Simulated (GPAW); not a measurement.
Consider SiS2 (I-42d).

```xyz
6
Lattice="-2.7100 2.7100 4.3590 2.7100 -2.7100 4.3590 2.7100 2.7100 -4.3590" Properties=species:S:1:pos:R:3 pbc="T T T"
S     4.0650    1.2314   -1.0897
S     1.4786    1.3550    5.4487
S    -1.3550    1.4786    3.2692
S     1.2314    1.3550    1.0897
Si    0.0000    2.7100    2.1795
Si    0.0000    0.0000    0.0000
```

Absorber: atom 1, with 2 Si at 2.13 Å (bent, 109°, site symmetry 2). Method: GPAW, LDA, full core hole (charged cell), 24-atom cell with 7.7 Å between holes, 2×2×2 k points, dipole transitions, Gaussian full width 0.9 eV up to 4 eV, rising linearly to 3.5 eV at 25 eV.

**Question.** What does the S K edge look like?

Main maxima up to 24 eV above the zero (height): 0.4 eV (3.04), 3.1 eV (0.95), 6.9 eV (1.22) and 16.3 eV (1.04). A K edge sees empty p states on the absorber. The total-energy difference plus the lowest empty eigenvalue puts the zero at 2475.24 eV. One term is added: -16.82 eV, since the hole is spin-paired here and a spin-polarised one costs that much less in the free atom (computed apart). The photon energy is then 2458.42 eV. The functional and the charged cell's background leave an error in such absolute values: in the free atom LDA prices this hole 9.1 eV below PBE (computed apart), and PBE is itself good to a few eV.

The S K spectrum (energy from the lowest empty level; intensity scaled to a mean of 1 over the first 20 eV; polarised curves are means over the symmetry-equivalent atoms):

| E (eV) | isotropic | ε ⊥ c | ε ∥ c |
| --- | --- | --- | --- |
| -2.0 | 0.00 | 0.00 | 0.00 |
| -1.5 | 0.00 | 0.00 | 0.00 |
| -1.0 | 0.01 | 0.02 | 0.01 |
| -0.5 | 0.36 | 0.41 | 0.25 |
| 0.0 | 2.10 | 2.44 | 1.43 |
| 0.5 | 2.92 | 3.38 | 2.00 |
| 1.0 | 1.53 | 1.70 | 1.19 |
| 1.5 | 1.21 | 1.24 | 1.14 |
| 2.0 | 0.96 | 0.89 | 1.09 |
| 2.5 | 0.85 | 0.77 | 1.02 |
| 3.0 | 0.95 | 0.88 | 1.08 |
| 3.5 | 0.88 | 0.83 | 0.96 |
| 4.0 | 0.86 | 0.77 | 1.05 |
| 4.5 | 0.90 | 0.82 | 1.04 |
| 5.0 | 0.98 | 0.98 | 0.98 |
| 5.5 | 1.01 | 1.03 | 0.96 |
| 6.0 | 1.02 | 1.09 | 0.88 |
| 6.5 | 1.15 | 1.29 | 0.87 |
| 7.0 | 1.21 | 1.33 | 0.99 |
| 7.5 | 1.08 | 1.10 | 1.06 |
| 8.0 | 0.91 | 0.85 | 1.03 |
| 8.5 | 0.82 | 0.71 | 1.02 |
| 9.0 | 0.77 | 0.67 | 0.99 |
| 9.5 | 0.77 | 0.71 | 0.90 |
| 10.0 | 0.80 | 0.78 | 0.82 |
| 10.5 | 0.79 | 0.81 | 0.76 |
| 11.0 | 0.78 | 0.81 | 0.74 |
| 11.5 | 0.82 | 0.85 | 0.75 |
| 12.0 | 0.86 | 0.90 | 0.77 |
| 12.5 | 0.86 | 0.90 | 0.77 |
| 13.0 | 0.83 | 0.86 | 0.78 |
| 13.5 | 0.81 | 0.81 | 0.81 |
| 14.0 | 0.82 | 0.79 | 0.86 |
| 14.5 | 0.86 | 0.82 | 0.93 |
| 15.0 | 0.92 | 0.89 | 1.00 |
| 15.5 | 0.99 | 0.97 | 1.04 |
| 16.0 | 1.04 | 1.03 | 1.05 |
| 16.5 | 1.04 | 1.06 | 1.01 |
| 17.0 | 1.01 | 1.05 | 0.92 |
| 17.5 | 0.95 | 1.01 | 0.84 |
| 18.0 | 0.91 | 0.97 | 0.79 |
| 18.5 | 0.88 | 0.93 | 0.79 |
| 19.0 | 0.86 | 0.89 | 0.81 |
| 19.5 | 0.85 | 0.85 | 0.83 |
| 20.0 | 0.83 | 0.82 | 0.85 |
| 20.5 | 0.81 | 0.79 | 0.86 |
| 21.0 | 0.80 | 0.77 | 0.85 |
| 21.5 | 0.79 | 0.77 | 0.83 |
| 22.0 | 0.78 | 0.77 | 0.79 |
| 22.5 | 0.77 | 0.78 | 0.76 |
| 23.0 | 0.77 | 0.79 | 0.72 |
| 23.5 | 0.76 | 0.79 | 0.70 |
| 24.0 | 0.76 | 0.79 | 0.69 |
| 24.5 | 0.76 | 0.79 | 0.69 |
| 25.0 | 0.76 | 0.79 | 0.69 |
| 25.5 | 0.76 | 0.80 | 0.69 |
| 26.0 | 0.77 | 0.80 | 0.69 |
| 26.5 | 0.76 | 0.80 | 0.69 |
| 27.0 | 0.75 | 0.78 | 0.69 |
| 27.5 | 0.73 | 0.75 | 0.70 |
| 28.0 | 0.72 | 0.72 | 0.71 |
| 28.5 | 0.70 | 0.69 | 0.72 |
| 29.0 | 0.69 | 0.67 | 0.73 |
| 29.5 | 0.68 | 0.66 | 0.74 |

The mesh is coarse (0.41 Å⁻¹ between points), so small maxima may be mesh ripples. The structure is a published determination, not relaxed.

Wall times of the underlying runs (GPAW, LDA, SiS2, cutoff 430 eV), all on 4 MPI ranks of Arm Neoverse V1, shared host:

| run | atoms | k-mesh | spectrum's k-mesh | empty bands | core hole | wall time |
| --- | --- | --- | --- | --- | --- | --- |
| SCF | 6 | 5×5×5 | – | – | – | 23 s |
| core-level spectrum | 24 | 2×2×2 | 2×2×2 | 306 | FCH | 9.1 min |

[Banner, clock and machine lines of the logs are left out without a mark of their own.]

[Logs are printed without paths, hosts, clocks, repeated set-up lines and the standing remarks that a program may print on its own settings, such as how far it seeks lower states.]

[Hosts, paths, dates, database ids (printed as entryN), source tags and the programs' standing remarks are cut or masked in the printed files.]

[Lists of maxima count a maximum above −3 eV only where it reaches 4 % of the highest in the window and stands out from its surroundings by 2 % of it (1.5 % where it reaches 55 %); shoulders and weaker maxima are passed over, and of the rest the first, up to two pre-edge ones and the few strongest are named.]
